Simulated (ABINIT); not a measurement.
# Li2HN (R3m): G0W0 in ABINIT against the k mesh, part 2 of 2

Aim: move the k mesh of a G0W0 run on Li2HN (R3m) over a wide range.

ABINIT 10.8.3; PBEsol and many-body steps on it, plane waves. Known limits of the many-body steps: not at the basis limit; coarse k mesh.

So far. Step 5 (Empty states on the mesh, 8×8×8 mesh, 29 bands): On this mesh the gap is 2.408 eV. Step 6 (Screening, 2×2×2 mesh, 25 bands, screening to 106.1 eV): Local fields lower ε∞ by 13 %. On a Γ-centred mesh this coarse the value itself is usually too large, while a short band sum pulls it down.

## 8. Screening, 4×4×4 mesh, 25 bands, screening to 106.1 eV

This step: RPA screening on PBEsol, plane waves, norm-conserving pseudopotentials.

run.abi

```
acell 3*1.0 Angstrom
rprim 
  1.801550854310 1.040125870694 3.032341226900
  -1.801550854310 1.040125870694 3.032341226900
  0.000000000000 -2.080251741389 3.032341226900
ntypat 3
znucl 3 1 7
natom 4
typat 1 1 2 3
xred 
  0.282210000000 0.282210000000 0.282210000000
  0.747246000000 0.747246000000 0.747246000000
  0.088517000000 0.088517000000 0.088517000000
  0.975026000000 0.975026000000 0.975026000000
pp_dirpath "pseudos"
pseudos "Li.upf, H.upf, N.upf"
ecut 36
ngkpt 4 4 4
nshiftk 1
shiftk 0 0 0
kptopt 1
chksymbreak 0
istwfk *1
occopt 1
irdwfk 1
optdriver 3
nband 25
ecuteps 3.9
inclvkb 2
awtr 1
symchi 1
indata_prefix "in"
outdata_prefix "out"
tmpdata_prefix "tmp"
```

Command:

```sh
> OMP_NUM_THREADS=1 mpirun -n 4 abinit run.abi > log
```

Numbers of over 12 decimals in the logs are rounded to 6 here.

What it wrote:

```text
.Version 10.8.3 of ABINIT. v10.8.2 released Aug 2026.

 Symmetries : space group R3 m (#160); Bravais hR (rhombohedral)
[... echo of the input left out ...]
== DATASET  1 ==================================================================
-   mpi_nproc: 4, omp_nthreads: 1 (-1 if OMP is not activated)

--- !DatasetInfo
iteration_state: {dtset: 1, }
dimensions: {natom: 4, nkpt: 13, mband: 25, nsppol: 1, nspinor: 1, nspden: 1, mpw: 2393, }
cutoff_energies: {ecut:  36.0, pawecutdg:  -1.0, }
electrons: {nelect:   1.20000000E+01, charge:   0.00000000E+00, occopt:   1.00000000E+00, tsmear:   1.00000000E-02, }

 SCREENING: Calculation of the susceptibility and dielectric matrices

 Based on a program developped by R.W. Godby, V. Olevano, G. Onida, and L. Reining.
 Incorporated in ABINIT by V. Olevano, G.-M. Rignanese, and M. Torrent.
.Using double precision arithmetic ; gwpc =  8

[... cell and pseudopotentials left out ...]
--------------------------------------------------------------------------------

 ==== K-mesh for the wavefunctions ====
 Number of points in the irreducible wedge :    13
[... list of points left out ...]
 Together with  6 symmetry operations and time-reversal symmetry
 yields    64 points in the full Brillouin Zone.

 ==== Q-mesh for the screening function ====
 Number of points in the irreducible wedge :    13
[... list of points left out ...]
 Together with  6 symmetry operations and time-reversal symmetry
 yields    64 points in the full Brillouin Zone.

 setmesh: FFT mesh size selected  =    25x   25x   25
          total number of points  =        15625

 vcoul_init : cutoff-mode = AUXILIARY_FUNCTION
 q-points for optical limit:   1
     1)      0.000010    0.000020    0.000030

- screening: taking advantage of time-reversal symmetry
- Maximum band index for partially occupied states nbvw = 6
- Remaining bands to be divided among processors   nbcw = 19
- Number of bands treated by each node ~4

 Number of electrons calculated from density =   12.0000; Expected =   12.0000
 average of density, n =  0.052158
 r_s =    1.6603
 omega_plasma =   22.0301 [eV]

 calculating chi0 at frequencies [eV] :
  1    0.000000E+00    0.000000E+00
  2    0.000000E+00    2.203013E+01

--------------------------------------------------------------------------------
  q-point number  1        q = ( 0.000000, 0.000000, 0.000000) [r.l.u.]
--------------------------------------------------------------------------------
[... chi0 elements left out ...]
 For q-point:  0.000010 0.000020 0.000030
  dielectric constant =   3.6227
  dielectric constant without local fields =   4.1214

  Average fulfillment of the sum rule on Im[epsilon] for q-point    1 :     35.04  [%]
[... wings left out ...]
  q-point number  2        q = ( 0.250000, 0.000000, 0.000000) [r.l.u.]
--------------------------------------------------------------------------------
[... chi0 elements left out ...]
  Average fulfillment of the sum rule on Im[epsilon] for q-point    2 :     57.25  [%]

 [... 11 further q-points ...]
```

Elapsed: 4.9 s, on 4 MPI ranks of Arm Neoverse V1, shared host; peak memory 0.42 GiB.

Numbers from this step:

| Quantity | Value |
| --- | --- |
| ε∞ with local fields, on this mesh, along the program's q direction | 3.623 |
| the same without local fields | 4.121 |
| plasma frequency | 22.03 eV |
| plane waves in the screening matrix | 71 |

## 9. 4×4×4

The self-energy is evaluated for the states that the input lists, and the levels follow from it, in one-shot runs by the linearised quasiparticle equation.

This step: G0W0 on PBEsol, plane waves, norm-conserving pseudopotentials.

Edit run.abi of step 8 so:

```diff
@@ -25,8 +25,15 @@
 irdwfk 1
-optdriver 3
+optdriver 4
 nband 25
+gwcalctyp 0
+ecutsigx 36
+symsigma 1
+nkptgw 1
+kptgw 
+  0.0000000000 0.0000000000 0.0000000000
+bdgw 
+  5 8
 ecuteps 3.9
-inclvkb 2
-awtr 1
-symchi 1
+irdscr 1
+ppmodel 1
 indata_prefix "in"
```

What it wrote:

```text
.Version 10.8.3 of ABINIT. v10.8.2 released Aug 2026.

 Symmetries : space group R3 m (#160); Bravais hR (rhombohedral)
[... echo of the input left out ...]
== DATASET  1 ==================================================================
-   mpi_nproc: 4, omp_nthreads: 1 (-1 if OMP is not activated)

--- !DatasetInfo
iteration_state: {dtset: 1, }
dimensions: {natom: 4, nkpt: 13, mband: 25, nsppol: 1, nspinor: 1, nspden: 1, mpw: 2393, }
cutoff_energies: {ecut:  36.0, pawecutdg:  -1.0, }
electrons: {nelect:   1.20000000E+01, charge:   0.00000000E+00, occopt:   1.00000000E+00, tsmear:   1.00000000E-02, }

 SIGMA: Calculation of the GW corrections

 Based on a program developped by R.W. Godby, V. Olevano, G. Onida, and L. Reining.
 Incorporated in ABINIT by V. Olevano, G.-M. Rignanese, and M. Torrent.
.Using double precision arithmetic ; gwpc =  8

[... cell and pseudopotentials left out ...]
--------------------------------------------------------------------------------

 ==== K-mesh for the wavefunctions ====
 Number of points in the irreducible wedge :    13
[... list of points left out ...]
 Together with  6 symmetry operations and time-reversal symmetry
 yields    64 points in the full Brillouin Zone.

 ==== Q-mesh for screening function ====
 Number of points in the irreducible wedge :    13
[... list of points left out ...]
 Together with  6 symmetry operations and time-reversal symmetry
 yields    64 points in the full Brillouin Zone.

 vcoul_init : cutoff-mode = AUXILIARY_FUNCTION
 q-points for optical limit:   1
     1)      0.000010    0.000020    0.000030
 setmesh: FFT mesh size selected  =    40x   40x   40
          total number of points  =        64000

 Number of electrons calculated from density =   12.0000; Expected =   12.0000
[...]
number of k-points in IBZ                          13
 number of q-points in IBZ                          13
 number of symmetry operations                       6
 number of k-points in BZ                           64
 number of q-points in BZ                           64
 number of frequencies for dSigma/dE                 9
 frequency step for dSigma/dE [eV]                0.25
 number of omega for Sigma on real axis              0
 max omega for Sigma on real axis  [eV]           0.00
 zcut for avoiding poles [eV]                     0.10

 EPSILON^-1 parameters (SCR file):
 dimension of the eps^-1 matrix on file             71
 dimension of the eps^-1 matrix used                71
 number of plane-waves for wavefunctions          2373
 number of bands                                    25
 number of q-points in IBZ                          13
 number of frequencies                               2
 number of real frequencies                          1
 number of imag frequencies                          1

 matrix elements of self-energy operator (all in [eV])

 Perturbative Calculation

--- !SelfEnergy_ee
iteration_state: {dtset: 1, }
kpoint     : [   0.000,    0.000,    0.000, ]
spin       : 1
KS_gap     :    2.408
QP_gap     :    3.894
Delta_QP_KS:    1.486
data: !SigmaeeData |
     Band     E0 <VxcDFT>   SigX SigC(E0)      Z dSigC/dE  Sig(E)    E-E0       E
        5   1.344 -15.942 -19.982   3.534   0.774  -0.291 -16.334  -0.392   0.952
        6   1.344 -15.942 -19.982   3.534   0.774  -0.291 -16.334  -0.392   0.952
        7   3.753 -10.253  -5.816  -3.104   0.820  -0.219  -9.159   1.094   4.846
        8   8.129  -9.332  -4.079  -3.468   0.827  -0.210  -7.857   1.475   9.603

== END DATASET(S) ==============================================================
================================================================================

 -outvars: echo values of variables after computation  --------
           etotal      0.0000000000E+00
            nband          25
             nkpt          13
          spgroup         160
 [... the other variables as echoed above ...]

 Calculation completed.
```

It took 2.4 s on 4 MPI ranks; peak memory 0.13 GiB.

This step gave:

- G0W0 gap on the points computed: 3.894 eV
- starting gap on the mesh: 2.408 eV
- k of the valence top: 0, 0, 0
- k of the conduction bottom: 0, 0, 0
- Z at the valence top: 0.774
- Z at the conduction bottom: 0.82
- least direct G0W0 gap on the computed points: 3.894 eV

The gap on the mesh goes from 2.41 eV to 3.89 eV, a correction of +1.49 eV.

## 10. Screening, 6×6×6 mesh, 25 bands, screening to 106.1 eV

This step: RPA screening on PBEsol, plane waves, norm-conserving pseudopotentials.

Edit run.abi of step 9 so:

```diff
@@ -17,3 +17,3 @@
 ecut 36
-ngkpt 4 4 4
+ngkpt 6 6 6
 nshiftk 1
@@ -25,15 +25,8 @@
 irdwfk 1
-optdriver 4
+optdriver 3
 nband 25
-gwcalctyp 0
-ecutsigx 36
-symsigma 1
-nkptgw 1
-kptgw 
-  0.0000000000 0.0000000000 0.0000000000
-bdgw 
-  5 8
 ecuteps 3.9
-irdscr 1
-ppmodel 1
+inclvkb 2
+awtr 1
+symchi 1
 indata_prefix "in"
```

What it wrote:

```text
.Version 10.8.3 of ABINIT. v10.8.2 released Aug 2026.

 Symmetries : space group R3 m (#160); Bravais hR (rhombohedral)
[... echo of the input left out ...]
== DATASET  1 ==================================================================
-   mpi_nproc: 4, omp_nthreads: 1 (-1 if OMP is not activated)

--- !DatasetInfo
iteration_state: {dtset: 1, }
dimensions: {natom: 4, nkpt: 32, mband: 25, nsppol: 1, nspinor: 1, nspden: 1, mpw: 2391, }
cutoff_energies: {ecut:  36.0, pawecutdg:  -1.0, }
[...]
--------------------------------------------------------------------------------
[... chi0 elements left out ...]
 For q-point:  0.000010 0.000020 0.000030
  dielectric constant =   3.4869
  dielectric constant without local fields =   3.9768

  Average fulfillment of the sum rule on Im[epsilon] for q-point    1 :     35.11  [%]
[... wings left out ...]
  q-point number  2        q = ( 0.166667, 0.000000, 0.000000) [r.l.u.]
--------------------------------------------------------------------------------
[... chi0 elements left out ...]
  Average fulfillment of the sum rule on Im[epsilon] for q-point    2 :     61.64  [%]

 [... 30 further q-points ...]
```

Run time: 27 s. Hardware: 4 MPI ranks; peak memory 0.7 GiB.

Numbers from this step:

```
ε∞ with local fields, on this mesh, along the program's q direction : 3.487
the same without local fields                                       : 3.977
plasma frequency                                                    : 22.03 eV
plane waves in the screening matrix                                 : 71
```

## 11. 6×6×6

This step: G0W0 on PBEsol, plane waves, norm-conserving pseudopotentials.

Edit run.abi of step 10 so:

```diff
@@ -25,8 +25,15 @@
 irdwfk 1
-optdriver 3
+optdriver 4
 nband 25
+gwcalctyp 0
+ecutsigx 36
+symsigma 1
+nkptgw 1
+kptgw 
+  0.0000000000 0.0000000000 0.0000000000
+bdgw 
+  5 8
 ecuteps 3.9
-inclvkb 2
-awtr 1
-symchi 1
+irdscr 1
+ppmodel 1
 indata_prefix "in"
```

What it wrote:

```text
.Version 10.8.3 of ABINIT. v10.8.2 released Aug 2026.

 Symmetries : space group R3 m (#160); Bravais hR (rhombohedral)
[... echo of the input left out ...]
== DATASET  1 ==================================================================
-   mpi_nproc: 4, omp_nthreads: 1 (-1 if OMP is not activated)

--- !DatasetInfo
iteration_state: {dtset: 1, }
dimensions: {natom: 4, nkpt: 32, mband: 25, nsppol: 1, nspinor: 1, nspden: 1, mpw: 2391, }
cutoff_energies: {ecut:  36.0, pawecutdg:  -1.0, }
[...]
6   1.344 -15.939 -19.996   3.497   0.774  -0.292 -16.373  -0.434   0.911
        7   3.753 -10.257  -5.922  -3.049   0.821  -0.218  -9.201   1.056   4.809
        8   8.129  -9.334  -4.106  -3.464   0.826  -0.211  -7.878   1.457   9.585

== END DATASET(S) ==============================================================
================================================================================

 -outvars: echo values of variables after computation  --------
           etotal      0.0000000000E+00
            nband          25
             nkpt          32
          spgroup         160
 [... the other variables as echoed above ...]

 Calculation completed.
```

Wall time 2.9 s (4 MPI ranks); peak memory 0.21 GiB.

Numbers from this step:

```
G0W0 gap on the points computed              : 3.898 eV
starting gap on the mesh                     : 2.408 eV
k of the valence top                         : 0, 0, 0
k of the conduction bottom                   : 0, 0, 0
least direct G0W0 gap on the computed points : 3.898 eV
```

Against the run before, the gap moves by +0.004 eV.

## 12. Screening, 8×8×8 mesh, 25 bands, screening to 106.1 eV

This step: RPA screening on PBEsol, plane waves, norm-conserving pseudopotentials.

Edit run.abi of step 11 so:

```diff
@@ -17,3 +17,3 @@
 ecut 36
-ngkpt 6 6 6
+ngkpt 8 8 8
 nshiftk 1
@@ -25,15 +25,8 @@
 irdwfk 1
-optdriver 4
+optdriver 3
 nband 25
-gwcalctyp 0
-ecutsigx 36
-symsigma 1
-nkptgw 1
-kptgw 
-  0.0000000000 0.0000000000 0.0000000000
-bdgw 
-  5 8
 ecuteps 3.9
-irdscr 1
-ppmodel 1
+inclvkb 2
+awtr 1
+symchi 1
 indata_prefix "in"
```

What it wrote:

```text
.Version 10.8.3 of ABINIT. v10.8.2 released Aug 2026.

 Symmetries : space group R3 m (#160); Bravais hR (rhombohedral)
[... echo of the input left out ...]
== DATASET  1 ==================================================================
-   mpi_nproc: 4, omp_nthreads: 1 (-1 if OMP is not activated)

--- !DatasetInfo
iteration_state: {dtset: 1, }
dimensions: {natom: 4, nkpt: 65, mband: 25, nsppol: 1, nspinor: 1, nspden: 1, mpw: 2393, }
cutoff_energies: {ecut:  36.0, pawecutdg:  -1.0, }
[...]
--------------------------------------------------------------------------------
[... chi0 elements left out ...]
 For q-point:  0.000010 0.000020 0.000030
  dielectric constant =   3.4766
  dielectric constant without local fields =   3.9659

  Average fulfillment of the sum rule on Im[epsilon] for q-point    1 :     35.10  [%]
[... wings left out ...]
  q-point number  2        q = ( 0.125000, 0.000000, 0.000000) [r.l.u.]
--------------------------------------------------------------------------------
[... chi0 elements left out ...]
  Average fulfillment of the sum rule on Im[epsilon] for q-point    2 :     63.47  [%]

 [... 63 further q-points ...]
```

Elapsed: 2.1 min, on 4 MPI ranks; peak memory 1.2 GiB.

This step gave:

* ε∞ with local fields, on this mesh, along the program's q direction: 3.477
* the same without local fields: 3.966
* plasma frequency: 22.03 eV
* plane waves in the screening matrix: 71

## 13. 8×8×8

This step: G0W0 on PBEsol, plane waves, norm-conserving pseudopotentials.

Edit run.abi of step 12 so:

```diff
@@ -25,8 +25,15 @@
 irdwfk 1
-optdriver 3
+optdriver 4
 nband 25
+gwcalctyp 0
+ecutsigx 36
+symsigma 1
+nkptgw 1
+kptgw 
+  0.0000000000 0.0000000000 0.0000000000
+bdgw 
+  5 8
 ecuteps 3.9
-inclvkb 2
-awtr 1
-symchi 1
+irdscr 1
+ppmodel 1
 indata_prefix "in"
```

What it wrote:

```text
.Version 10.8.3 of ABINIT. v10.8.2 released Aug 2026.

 Symmetries : space group R3 m (#160); Bravais hR (rhombohedral)
[... echo of the input left out ...]
== DATASET  1 ==================================================================
-   mpi_nproc: 4, omp_nthreads: 1 (-1 if OMP is not activated)

--- !DatasetInfo
iteration_state: {dtset: 1, }
dimensions: {natom: 4, nkpt: 65, mband: 25, nsppol: 1, nspinor: 1, nspden: 1, mpw: 2393, }
cutoff_energies: {ecut:  36.0, pawecutdg:  -1.0, }
[...]
6   1.344 -15.939 -19.992   3.487   0.773  -0.293 -16.377  -0.437   0.907
        7   3.753 -10.257  -5.952  -3.030   0.821  -0.218  -9.210   1.047   4.800
        8   8.129  -9.334  -4.112  -3.462   0.826  -0.211  -7.881   1.454   9.582

== END DATASET(S) ==============================================================
================================================================================

 -outvars: echo values of variables after computation  --------
           etotal      0.0000000000E+00
            nband          25
             nkpt          65
          spgroup         160
 [... the other variables as echoed above ...]

 Calculation completed.
```

Run time: 3.7 s. Hardware: 4 MPI ranks; peak memory 0.8 GiB.

Numbers from this step:

```
G0W0 gap on the points computed              : 3.893 eV
starting gap on the mesh                     : 2.408 eV
k of the valence top                         : 0, 0, 0
k of the conduction bottom                   : 0, 0, 0
least direct G0W0 gap on the computed points : 3.893 eV
```

Against the run before, the gap moves by −0.005 eV.

## 14. The runs together

Times are wall times on 4 MPI ranks of Arm Neoverse V1, shared host, good to a factor of about two. A run's time includes the screening step that it read.

| run | mesh | bands | screening cutoff (eV) | DFT gap (eV) | gap on the mesh (eV) | direct (eV) | ε∞ used | time |
| --- | --- | --- | --- | --- | --- | --- | --- | --- |
| 2×2×2 | 2×2×2 | 25 | 106.1 | 2.408 | 3.614 | 3.614 | 5.67 | 4.4 s |
| 4×4×4 | 4×4×4 | 25 | 106.1 | 2.408 | 3.894 | 3.894 | 3.62 | 7.3 s |
| 6×6×6 | 6×6×6 | 25 | 106.1 | 2.408 | 3.898 | 3.898 | 3.49 | 29 s |
| 8×8×8 | 8×8×8 | 25 | 106.1 | 2.408 | 3.893 | 3.893 | 3.48 | 2.2 min |

## 15. Results

| Property | Result |
| --- | --- |
| 2×2×2 | 3.614 eV |
| 4×4×4 | 3.894 eV |
| 6×6×6 | 3.898 eV |
| 8×8×8 | 3.893 eV |
| known limits | not at the basis limit; coarse k mesh |

What this shows: The setting moved: k mesh. From 2×2×2 to 8×8×8 the gap moves by +0.28 eV, for 30 times the time. It holds to 0.03 eV from 4×4×4 on. Bands and screening cutoff are coupled, so a series along one setting does not show full convergence. Bands and cutoff are finite, so the gap is not at the basis limit. The miss can reach some tenths of an eV and take either sign; the mesh is an error of its own. In the G0W0 runs levels were corrected at 1 k point alone, so a gap called «on the mesh» is the least over those, and an edge elsewhere would be missed. The 2×2×2 mesh is coarse for this cell, which bears on the long-range parts of exchange and screening.

[Paths, hosts, dates, memory and timing lines, banners, echoed tables and standing remarks are left out of the program output.]

[Logs are printed without paths, hosts, clocks, repeated set-up lines and the standing remarks that a program may print on its own settings, such as how far it seeks lower states.]

[Runs of the session that timed out or met a known fault of the program may be left out.]

[Hosts, paths, dates, database ids (printed as entryN), source tags and the programs' standing remarks are cut or masked in the printed files.]

[G0W0 gaps are taken among the corrected bands and points alone; a level outside them can change the order at an edge.]

[Where the unnamed code stands beside ABINIT at settings called matched, ABINIT's density can come from a denser mesh and the files from another edition; pairs whose starting gaps differed by over 0.03 eV were left out, so agreement reads better than it is.]
